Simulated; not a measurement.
## Collinear magnetic orders of YSi2Ir2

Aim: find out whether YSi2Ir2 carries moments, and which collinear order costs least.

Method: PBE; plane-wave spin-polarised DFT, collinear, default PAW files, self-consistent single point.

The database entry behind the starting cell differs from later determinations by our own check (c about 0.9 % long), so it need not match the best structure at ambient conditions.

## 1. Set-up

Symmetry: I4/mmm, No. 139, tetragonal system. Conventional cell: a = 4.050 Å, b = 4.050 Å, c = 9.905 Å, α = 90.00°, β = 90.00°, γ = 90.00°. Nearest to Y lie 10 Si at 3.12 to 3.71 Å and 8 Ir at 3.20 Å. Nearest to Si lie 4 Ir at 2.37 Å and 1 Si at 2.48 Å and 5 Y at 3.12 to 3.71 Å. Nearest to Ir lie 4 Si at 2.37 Å and 4 Ir at 2.86 Å and 4 Y at 3.20 Å. Farther neighbours are not listed.

## 2. Run 1 (ferro ++)

A self-consistent run from these starting moments shows which magnetic state they lead to.

All moments start parallel, the simplest order.

File input.yaml:

```yaml
crystal:
  lattice:
    - [-2.025, 2.025, 4.9525]
    - [2.025, -2.025, 4.9525]
    - [2.025, 2.025, -4.9525]
  atoms:
    - { symbol: "Y", position: [0.0, 0.0, 0.0] }
    - { symbol: Si, position: [0.375, 0.375, 0.0] }
    - { symbol: Si, position: [0.625, 0.625, 0.0] }
    - { symbol: Ir, position: [0.75, 0.25, 0.5], spin: 1.0 }
    - { symbol: Ir, position: [0.25, 0.75, 0.5], spin: 1.0 }
magnetization:
  spin_polarized: true
kpoints:
  mp_grid: { grid: [12, 12, 12] }
hamiltonian:
  xc: pbe
scf:
  occupations: { method: fermi_dirac, width: 0.1 }
  lower_state_search: "off"
checkpoint:
  write: ground.run
  compress: false
  write_wavefunctions: false
  write_every: 100000
output:
  write_density: true
  write_potential: true
  elf: true
  volumetric_format: npy
```

The run is started by

```bash
$ dft run input.yaml --threads 4 --pin off --max-ram 8192MiB --backend cpu --events-out ev --progress --plain --runs-dir out
```

Numbers of over 12 decimals in the logs are rounded to 6 here.

Output:

```text
Engine: dft, aarch64-unknown-linux-gnu
Pseudopotentials: kind: paw
Pseudopotential: Y, paw, valence charge 11, recommended cutoff 420 eV (normal), Y.paw
Pseudopotential: Si, paw, valence charge 4, recommended cutoff 420 eV (normal), Si.paw
Pseudopotential: Ir, paw, valence charge 17, recommended cutoff 420 eV (normal), Ir.paw
Functional definition: PBE
  parameter kappa = 0.804
  parameter beta = 0.066725
  exchange = pbe_x(kappa = kappa, mu = beta*pi^2/3)
  correlation = pbe_c(beta = beta)
Crystal: 5 atoms, lattice volume = 81.233 Å³
Basis set: ecut = 420 eV, 1621 PW (Γ)
Bands: 33, of which v1, the nominal top of the filled ones, is band 27 counted from 1 (26 counted from 0)
Symmetry: 16 space group operations
Space group: I4/mmm (ITA 139), of the structure as read, at distance tolerance 4.3e-5 Å
Magnetic group: BNS 139.531 (UNI 1191), of the structure as read, at distance tolerance 4.3e-5 Å
k-points: 163 of 1728
Non-local potential: Y, projectors of the file, l = 0: 3, l = 1: 2, l = 2: 2, l = 3: 1
Non-local potential: Si, projectors of the file, l = 0: 2, l = 1: 2, l = 2: 2
Non-local potential: Ir, projectors of the file, l = 0: 3, l = 1: 2, l = 2: 2, l = 3: 1
PAW form: soft (Blöchl's): semilocal exchange-correlation on the pseudo side does not see the compensation charge
PAW one-centre angular grid: Y, 590 points (default); XC on 64 Gauss nodes
PAW one-centre angular grid: Si, 110 points (default); XC on 64 Gauss nodes
PAW one-centre angular grid: Ir, 590 points (default); XC on 64 Gauss nodes
Initial density: superposition of atomic densities (chi_scale 0.1, normalization cell, long waves kept (reshape's long-wave potential 0.00 eV rms))
Starting moments: Σ|m| = 2 μB on 2 of 5 sites
Initial wavefunctions: pseudopotential atomic-orbital guess
Functional: x = pbe(κ = 0.804, μ = 0.219515), c = pbe(β = 0.066725)
SCF iter   1: F=—  HF=-28996.880571 eV  |F-HF|=—  |Δ(HF+E_count)|=         —  Δρ=5.93e-2 (↑5.93e-2 ↓2.39e-2)  dr2=3.84e0  dr2_m=7.62e-1  M=0.199 μB ∫|m|=0.358 μB  β_m=0.30  ethr=3.10e-3  ⟨swp⟩=5.6  Hψ=42043  notcnv=0
preconditioner: auto → Kerker (q_TF=auto, 2.541 Å⁻¹)  [metal: Δε(μ)=0.003 eV  Ē_g=10.297 eV  σ=0.100 eV  W_gap=0.01  n_scr=32 (ndim 8)  ℏωp=24.4 eV  f_vac=0.000  D(μ)=1.66/eV (n_scr^D=10)]
spin=Collinear: Kerker preconditioning applied to the charge; magnetization (m = ρ↑ − ρ↓) channel mixes plain (no charge-response kernel on spin).
SCF iter   2: F=—  HF=-28996.382708 eV  |F-HF|=—  |Δ(HF+E_count)|=   4.98e-1  Δρ=3.77e-2 (↑3.77e-2 ↓2.00e-2)  dr2=1.03e0  dr2_m=4.16e-1  M=0.135 μB ∫|m|=0.267 μB  β_m=0.30  ethr=3.10e-3  ⟨swp⟩=2.3  Hψ=16673  notcnv=0
SCF iter   3: F=—  HF=-28996.232529 eV  |F-HF|=—  |Δ(HF+E_count)|=   1.50e-1  Δρ=1.99e-2 (↑1.75e-2 ↓1.99e-2)  dr2=1.14e-1  dr2_m=2.23e-1  M=0.097 μB ∫|m|=0.206 μB  β_m=0.30  ethr=1.95e-3  ⟨swp⟩=2.0  Hψ=16772  notcnv=0
SCF iter   4: F=—  HF=-28996.245854 eV  |F-HF|=—  |Δ(HF+E_count)|=   1.33e-2  Δρ=1.32e-2 (↑1.32e-2 ↓1.23e-2)  dr2=5.64e-3  dr2_m=1.20e-1  M=0.074 μB ∫|m|=0.163 μB  β_m=0.30  ethr=2.16e-4  ⟨swp⟩=2.3  Hψ=19215  notcnv=0
SCF iter   5: F=—  HF=-28996.261764 eV  |F-HF|=—  |Δ(HF+E_count)|=   1.59e-2  Δρ=9.48e-3 (↑9.48e-3 ↓9.32e-3)  dr2=1.54e-3  dr2_m=6.50e-2  M=0.056 μB ∫|m|=0.128 μB  β_m=0.30  ethr=1.06e-5  ⟨swp⟩=1.8  Hψ=14122  notcnv=0
SCF iter   6: F=—  HF=-28996.271020 eV  |F-HF|=—  |Δ(HF+E_count)|=   9.26e-3  Δρ=6.93e-3 (↑6.93e-3 ↓6.88e-3)  dr2=8.06e-5  dr2_m=3.55e-2  M=0.041 μB ∫|m|=0.100 μB  β_m=0.30  ethr=2.90e-6  ⟨swp⟩=2.0  Hψ=19422  notcnv=0
SCF iter   7: F=—  HF=-28996.276182 eV  |F-HF|=—  |Δ(HF+E_count)|=   5.16e-3  Δρ=5.12e-3 (↑5.10e-3 ↓5.12e-3)  dr2=4.67e-5  dr2_m=1.94e-2  M=0.031 μB ∫|m|=0.079 μB  β_m=0.30  ethr=1.52e-7  ⟨swp⟩=2.1  Hψ=15910  notcnv=0
Mixer restart at iter 7: flushing history
spin-set hold released at iteration 7 (site moments contracting): the magnetisation degrees of freedom join the quasi-Newton model from the next iteration; the mixer history was flushed
SCF iter   8: F=—  HF=-28996.279066 eV  |F-HF|=—  |Δ(HF+E_count)|=   2.88e-3  Δρ=3.80e-3 (↑3.78e-3 ↓3.80e-3)  dr2=3.00e-5  dr2_m=1.07e-2  M=0.023 μB ∫|m|=0.062 μB  β_m=0.65  ethr=8.81e-8  ⟨swp⟩=2.3  Hψ=17626  notcnv=0
SCF iter   9: F=—  HF=-28996.282825 eV  |F-HF|=—  |Δ(HF+E_count)|=   3.76e-3  Δρ=1.60e-4 (↑1.60e-4 ↓1.58e-4)  dr2=2.23e-6  dr2_m=1.86e-5  M=0.001 μB ∫|m|=0.008 μB  β_m=0.82  ethr=5.66e-8  ⟨swp⟩=3.0  Hψ=24399  notcnv=0
SCF iter  10: F=—  HF=-28996.282853 eV  |F-HF|=—  |Δ(HF+E_count)|=   2.83e-5  Δρ=6.10e-5 (↑5.57e-5 ↓6.10e-5)  dr2=5.69e-7  dr2_m=2.47e-6  M=0.000 μB ∫|m|=0.003 μB  β_m=0.91  ethr=4.21e-9  ⟨swp⟩=2.2  Hψ=19897  notcnv=0
SCF iter  11: F=—  HF=-28996.282857 eV  |F-HF|=—  |Δ(HF+E_count)|=   4.56e-6  Δρ=5.05e-6 (↑5.05e-6 ↓4.75e-6)  dr2=1.23e-7  dr2_m=6.86e-9  M=0.000 μB ∫|m|=0.000 μB  β_m=0.95  ethr=1.07e-9  ⟨swp⟩=2.9  Hψ=21886  notcnv=0
iter 12 did not close the SCF: its close was put off for a magnetic moment that had not settled (scf_convergence_deferred on its scf_iter line)
SCF iter  12: F=-28996.282857 eV  HF=-28996.282857 eV  |F-HF|=9.80e-9  |Δ(HF+E_count)|=   7.36e-9  Δρ=2.24e-6 (↑2.24e-6 ↓2.20e-6)  dr2=2.06e-8  dr2_m=8.95e-10  M=0.000 μB ∫|m|=0.000 μB  β_m=0.97  ethr=1.89e-10  ⟨swp⟩=3.2  Hψ=25502  notcnv=0
iter 13 did not close the SCF: its close was put off for a magnetic moment that had not settled (scf_convergence_deferred on its scf_iter line)
SCF iter  13: F=-28996.282857 eV  HF=-28996.282857 eV  |F-HF|=1.12e-9  |Δ(HF+E_count)|=   1.51e-9  Δρ=8.71e-7 (↑8.71e-7 ↓7.47e-7)  dr2=2.56e-9  dr2_m=2.25e-10  M=0.000 μB ∫|m|=0.000 μB  β_m=0.99  ethr=3.90e-11  ⟨swp⟩=1.0  Hψ=27781  notcnv=0
SCF iter  14: F=-28996.282857 eV  HF=-28996.282857 eV  |F-HF|=4.73e-11  |Δ(HF+E_count)|=  2.51e-10  Δρ=1.41e-7 (↑1.41e-7 ↓1.22e-7)  dr2=8.89e-11  dr2_m=5.56e-12  M=-0.000 μB ∫|m|=0.000 μB  ethr=4.84e-12  ⟨swp⟩=1.0  Hψ=28024  notcnv=0
the search or the solves at the SCF's close seem to have found levels that the self-consistency loop had missed (the run counts 1). By its estimate they hold under 1e-12 electrons; where the run keeps them, the occupations were computed again with them
WARN: the starting moments were not kept: the SCF closed with an absolute magnetisation of 1.4e-6 μB, where they sum to 2 μB in size (2 sites). That is at most 0.1 of that sum. Measured as dr2_m measures the in/out step, that magnetisation stands 2.4e-13 eV from none, at or under the dr2_threshold of 1.0e-7 eV: it is no larger than a step whose dr2_m would equal this threshold. The system may hold no moment; this SCF [...]
SCF 1 converged in 14 iterations: F = -28996.282857 eV  dr2 = 8.89e-11
  greatest PAW one-centre occupation: 1.000 electrons in one spin orbital (limit 2), on the Ir atom at site 4 (counted from 0), in its partial waves of l = 0
SCF converged after 14 iterations
Magnetization: -0.0000 μB (26.5000 up, 26.5000 down)
Absolute magnetization: 0.0000 μB (∫|ρ↑−ρ↓|, with the PAW one-centre terms)
Spin contamination: 0.0000 ħ² per cell (⟨S²⟩ above its minimum at these occupations)
Per-site moments (μB) at R_I (Å): [(-3.908261209470479e-8, 1.286987), (7.588955687058976e-8, 0.979075), (7.588955687054885e-8, 0.979075), (-3.795258538565727e-7, 0.979075), (-3.7952585383404555e-7, 0.979075)]
Free energy (F): -28996.282857 eV
Harris-Foulkes:  -28996.282857 eV  (|F-HF|=4.73e-11)
Internal energy: -28996.229605 eV  (E = F + TS)
E sigma→0 (E₀):  -28996.256231 eV
Entropy (-TS):   -0.053252 eV (-10.650 meV/atom)
Fermi energy:    16.667048 eV
--- Per-component energies (eV) ---
  E_band       = -434.145239
  E_kinetic    = 1645.894754
  E_local      = -4362.421633  (includes V_loc(G=0)·N_el)
  E_nonlocal   = 244.721037
  E_hartree    = 1731.393431
  E_xc         = -826.704557
  E_vxc        = -902.246004  (∫ρ·V_xc dr)
  E_paw        = -22298.331449  (= ΣΔE_a)
  E_vpaw       = -522.880672  (= ΣTr[D̂ρ^β])
  E_aug_tail   = 0.000170  (compensation charges beyond the density's cutoff)
  E_ewald      = -5130.781358
  E_smearing   = -0.053252  (= −TS)
  E_closure    = 0.000000  (closes the sum)
  Σ components = -28996.282857   (vs F -28996.282857, Δ=0.00e0)
--- Band table (eV; the first three rows and the last of 326) ---
  k-point 0 ↑: bands = [... 23 lower, 15.3694, 15.3992, 15.3992, 15.9842, 17.2130, 19.1238, 19.1238, 19.3088, ... 2 higher]
  k-point 1 ↑: bands = [... 23 lower, 15.1025, 15.1783, 15.3402, 15.9322, 17.3637, 18.0049, 19.3953, 19.8471, ... 2 higher]
  k-point 2 ↑: bands = [... 23 lower, 14.6333, 14.7354, 15.2069, 15.8155, 17.2003, 17.5832, 20.0384, 20.0542, ... 2 higher]
  k-point 162 ↓: bands = [... 23 lower, 16.0383, 16.0383, 16.3922, 17.2128, 18.3724, 18.8589, 20.2032, 20.2032, ... 2 higher]
```

It took 26 s on 4 threads of Arm Neoverse V1, shared host; peak memory 0.83 GiB; 97 s of CPU time.

Reading the cycles: dr2 is the Hartree energy of the density residual (eV), the measure of convergence; HF is the Harris–Foulkes estimate of the energy, which meets the free energy F at convergence.

The site moment vanishes on all atoms.

The run ends non-magnetic by the rule used here (no moment over 0.15 μB; the largest is 0.000).

Valence density in the ac plane of the conventional cell at fractional y = 0.000, with atoms of Y and Si and Ir within 0.2 Å of it. It is the smooth field of the valence electrons, not physical close to the nuclei.

Ten even steps from '_' (0.1 e/Å³) to '@' (8.9 e/Å³), each cell a mean:
```
----::________________..::--
::..____________________....
____________________________
____________....____________
________..--++**==::________
________::**@@@@%%==..______
________..++%%@@##--..______
__________..----::..________
____________________________
____________________________
____________________________
____________________________
____________________________
____________________________
____________________________
____________....____________
________..--++**==::________
________::**@@@@%%==..______
________..++%%@@##--..______
__________..----::..________
____________________________
____________________________
--::..__________________..::
----::________________..----
```
Columns run along a (4.0 Å), rows up along c (9.9 Å), edges of the conventional cell, whose origin can differ from the input's. Atoms in or near the plane, at fractional coordinates: Y at (0.00, 0.00), Si at (0.00, 0.38), Si at (0.00, 0.62), Ir at (0.50, 0.75), Ir at (0.50, 0.25).

ELF in the ac plane of the conventional cell at fractional y = 0.000, with atoms of Y and Si and Ir within 0.2 Å of it. It is the smooth field of the valence electrons, not physical close to the nuclei.

Ten even steps from '_' (0.08) to '@' (0.86), each cell a mean:
```
##@@@@++____......__::##@@%%
%%%%**::..::----::..__--##%%
::......::----------::__..::
____..::------==------::____
....::::==********++--::::..
::::----++##**++####==::--::
--==++==++##**++##**====++==
::==****====++++++==++**++--
--::++##++==------==**##==::
----++##**====--==++****==::
######**==--------==++**####
@@@@%%++--::......::==**%%@@
@@@@##**==::::::::--==**%%@@
++++****++==------==******++
--::++##**==----==++##**--::
::::**##++==------==**##==::
--==**++==********++==++++--
--====--++##**++##**==--==--
..::::::==##**++##**--::::::
__..::::--==++++++==--::..__
______::------------::..____
++==::__..--------::....--==
@@@@%%--__..::::::__..++%%@@
++%%@@**____....____::%%@@##
```
Columns run along a (4.0 Å), rows up along c (9.9 Å), edges of the conventional cell, whose origin can differ from the input's. Atoms in or near the plane, at fractional coordinates: Y at (0.00, 0.00), Si at (0.00, 0.38), Si at (0.00, 0.62), Ir at (0.50, 0.75), Ir at (0.50, 0.25).

## 3. Start 2: antiferro q=(0,1/2,0) +−+−

Wavevectors q are in fractions of the reciprocal vectors of the first cell as typed.

Opposed moments come next; the k mesh has the same density, so that energies compare.

This order needs a doubled cell of 10 atoms.

input.yaml, the sections that differ from step 2:

```yaml
crystal:
  lattice:
    - [-2.025, 2.025, 4.9525]
    - [4.05, -4.05, 9.905]
    - [2.025, 2.025, -4.9525]
  atoms:
    - { symbol: "Y", position: [0.0, 0.0, 0.0] }
    - { symbol: "Y", position: [0.0, 0.5, 0.0] }
    - { symbol: Si, position: [0.375, 0.1875, 0.0] }
    - { symbol: Si, position: [0.375, 0.6875, 0.0] }
    - { symbol: Si, position: [0.625, 0.3125, 0.0] }
    - { symbol: Si, position: [0.625, 0.8125, 0.0] }
    - { symbol: Ir, position: [0.75, 0.125, 0.5], spin: 1.0 }
    - { symbol: Ir, position: [0.75, 0.625, 0.5], spin: -1.0 }
    - { symbol: Ir, position: [0.25, 0.375, 0.5], spin: 1.0 }
    - { symbol: Ir, position: [0.25, 0.875, 0.5], spin: -1.0 }
kpoints:
  mp_grid: { grid: [12, 6, 12] }
# magnetization, hamiltonian, scf, checkpoint: as in step 2
# output: removed
```

Output:

```text
[...]
Crystal: 10 atoms, lattice volume = 162.467 Å³
Basis set: ecut = 420 eV, 3203 PW (Γ)
Bands: 66, of which v1, the nominal top of the filled ones, is band 53 counted from 1 (52 counted from 0)
Symmetry: 4 space group operations
[...]
k-points: 242 of 864
[...]
Starting moments: Σ|m| = 4 μB on 4 of 10 sites
Starting magnetic order: antiferromagnet; a translation exchanges its spin sublattices: spin-degenerate at every k-point
[...]
SCF iter   1: F=—  HF=-57993.797552 eV  |F-HF|=—  |Δ(HF+E_count)|=         —  Δρ=4.41e-2 (↑4.41e-2 ↓4.41e-2)  dr2=7.65e0  dr2_m=1.39e0  M=0.000 μB ∫|m|=0.824 μB  β_m=0.30  ethr=3.10e-3  ⟨swp⟩=5.7  Hψ=59180  notcnv=0  defer=54
[...]
SCF iter  13: F=-57992.565715 eV  HF=-57992.565715 eV  |F-HF|=2.84e-9  |Δ(HF+E_count)|=   2.87e-9  Δρ=5.33e-7 (↑5.33e-7 ↓5.33e-7)  dr2=4.58e-9  dr2_m=7.90e-11  M=0.000 μB ∫|m|=0.000 μB  ethr=3.73e-11  ⟨swp⟩=1.0  Hψ=39550  notcnv=0
[...]
SCF 1 converged in 13 iterations: F = -57992.565715 eV  dr2 = 4.58e-9
[...]
SCF converged after 13 iterations
Magnetization: 0.0000 μB (53.0000 up, 53.0000 down)
Absolute magnetization: 0.0000 μB (∫|ρ↑−ρ↓|, with the PAW one-centre terms)
[...]
Per-site moments (μB) at R_I (Å): [(-1.172935903786216e-16, 1.286987), (1.1729359239351603e-16, 1.286987), (2.7016726477795637e-7, 0.979075), (-2.7016726477795663e-7, 0.979075), (2.7016726481094004e-7, 0.979075), (-2.7016726481094004e-7, 0.979075), (-1.819536016256364e-6, 0.979075), (1.8195360162563648e-6, 0.979075), (-1.8195360163178274e-6, 0.979075), (1.8195360163178274e-6, 0.979075)]
Free energy (F): -57992.565715 eV
[...]
Internal energy: -57992.459211 eV  (E = F + TS)
E sigma→0 (E₀):  -57992.512463 eV
Entropy (-TS):   -0.106504 eV (-10.650 meV/atom)
Fermi energy:    16.667045 eV
[...]
```

Elapsed: 68 s, on 4 threads; peak memory 2.7 GiB; 4.3 min of CPU time.

The site moment vanishes on all atoms.

The run ends non-magnetic by the rule used here (no moment over 0.15 μB; the largest is 0.000).

## 4. Results

```yaml
lowest_state_found: non-magnetic
starts_that_kept_a_moment: 0 of 2
```

What this shows: None of the 2 starts keeps a moment, so these runs find no magnetism at this level; orders in larger cells may still exist. The runs' energies spread over under 0.001 meV an atom.

Caveats: Only free energies at a smearing of 0.1 eV are compared; with states at the Fermi level the differences shift at zero width. Only 1 distinct collinear end states were compared; further patterns, canted and longer-period orders are not in the ranking. The cell is a database entry; whether it is the phase that this substance takes at low temperature was not checked, so the results belong to this structure alone. The program's own search for lower states was off in the run that this rests on.

[Logs and program files are shortened in this print: banners, set-up blocks, solver, clock and traceback lines can be left out without a mark of their own.]

[Logs are printed without paths, hosts, clocks, repeated set-up lines and the standing remarks that a program may print on its own settings, such as how far it seeks lower states.]

[Hosts, paths, dates, database ids (printed as entryN), source tags and the programs' standing remarks are cut or masked in the printed files.]

[Where a cell is said to come from a database of computed structures, the database is the Materials Project.]
